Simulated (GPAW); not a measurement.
CdCl2 (R-3m), Cl K edge of atom 2, with 3 Cd at 2.66 Å (pyramidal, site symmetry 3m). Method: GPAW, LDA, full core hole (charged cell), 9-atom cell with 6.2 Å between holes, 3×4×4 k points, dipole transitions, Gaussian full width 0.9 eV up to 4 eV, rising linearly to 3.5 eV at 25 eV.

```xyz
3
Lattice="1.9250 1.1114 5.8200 -1.9250 1.1114 5.8200 0.0000 -2.2228 5.8200" Properties=species:S:1:pos:R:3 pbc="T T T"
Cd    0.0000    0.0000    0.0000
Cl    0.0000    0.0000   13.0950
Cl    0.0000    0.0000    4.3650
```

Energy from the lowest empty level; a common scale on which the isotropic spectrum has a mean of 1 over the first 20 eV.

```tsv
E (eV)	curve 1	curve 2
-2.00	0.00	0.00
-1.25	0.00	0.00
-0.50	0.00	0.01
0.25	0.06	0.17
1.00	1.14	1.27
1.75	2.59	1.19
2.50	0.26	0.07
3.25	0.11	0.25
4.00	0.50	0.91
4.75	1.31	0.97
5.50	2.23	0.95
6.25	2.00	1.36
7.00	1.44	2.25
7.75	0.92	1.88
8.50	0.51	0.98
9.25	0.47	0.64
10.00	0.46	0.57
10.75	0.50	0.63
11.50	0.54	0.68
12.25	0.58	0.64
13.00	0.65	0.60
13.75	0.79	0.64
14.50	1.00	0.74
15.25	1.24	0.90
16.00	1.43	1.13
16.75	1.51	1.35
17.50	1.42	1.48
18.25	1.25	1.46
19.00	1.11	1.33
19.75	1.05	1.15
20.50	1.03	1.03
21.25	1.02	1.02
22.00	1.00	1.08
22.75	0.99	1.12
23.50	1.00	1.10
24.25	1.05	1.04
25.00	1.14	1.00
25.75	1.25	1.01
26.50	1.35	1.06
27.25	1.42	1.13
28.00	1.43	1.18
28.75	1.38	1.22
29.50	1.29	1.27
30.25	1.19	1.32
31.00	1.12	1.35
31.75	1.08	1.33
```

The database entry behind the starting cell has ideal inner coordinates that were not refined, so it need not match the best structure at ambient conditions.

Q: The curves are for the electric vector along different Cartesian axes of the cell as given, averaged over the symmetry-equivalent atoms. Which is which?

Curve 1: along x (⊥ c) (the other in-plane axis gives the same curve within 3 %), main maxima 1.6 eV (2.81), 5.8 eV (2.35) and 16.7 eV (1.51). Curve 2: along z (c), main maxima 1.4 eV (1.72), 7.2 eV (2.34) and 17.8 eV (1.49). A K edge sees empty p states on the absorber. Each direction probes the empty orbitals that point along it. The holes are only 6.2 Å apart, so the shape is probably not converged with cell size; no larger cell was run here. The mesh is coarse (0.36 Å⁻¹ between points), so small maxima may be mesh ripples.

What the underlying runs cost (GPAW, LDA, CdCl2, cutoff 430 eV), all on 4 MPI ranks of Intel Xeon Platinum 8488C (Sapphire Rapids), shared host:

| run | atoms | k-mesh | spectrum's k-mesh | empty bands | core hole | wall time |
| --- | --- | --- | --- | --- | --- | --- |
| SCF | 3 | 8×8×8 | – | – | – | 25 s |
| core-level spectrum | 9 | 3×3×3 | 3×4×4 | 136 | FCH | 60 s |

[Banner, clock and machine lines of the logs are left out without a mark of their own.]

[Logs are printed without paths, hosts, clocks, repeated set-up lines and the standing remarks that a program may print on its own settings, such as how far it seeks lower states.]

[Hosts, paths, dates, database ids (printed as entryN), source tags and the programs' standing remarks are cut or masked in the printed files.]

[Lists of maxima count a maximum above −3 eV only where it reaches 4 % of the highest in the window and stands out from its surroundings by 2 % of it (1.5 % where it reaches 55 %); shoulders and weaker maxima are passed over, and of the rest the first, up to two pre-edge ones and the few strongest are named.]
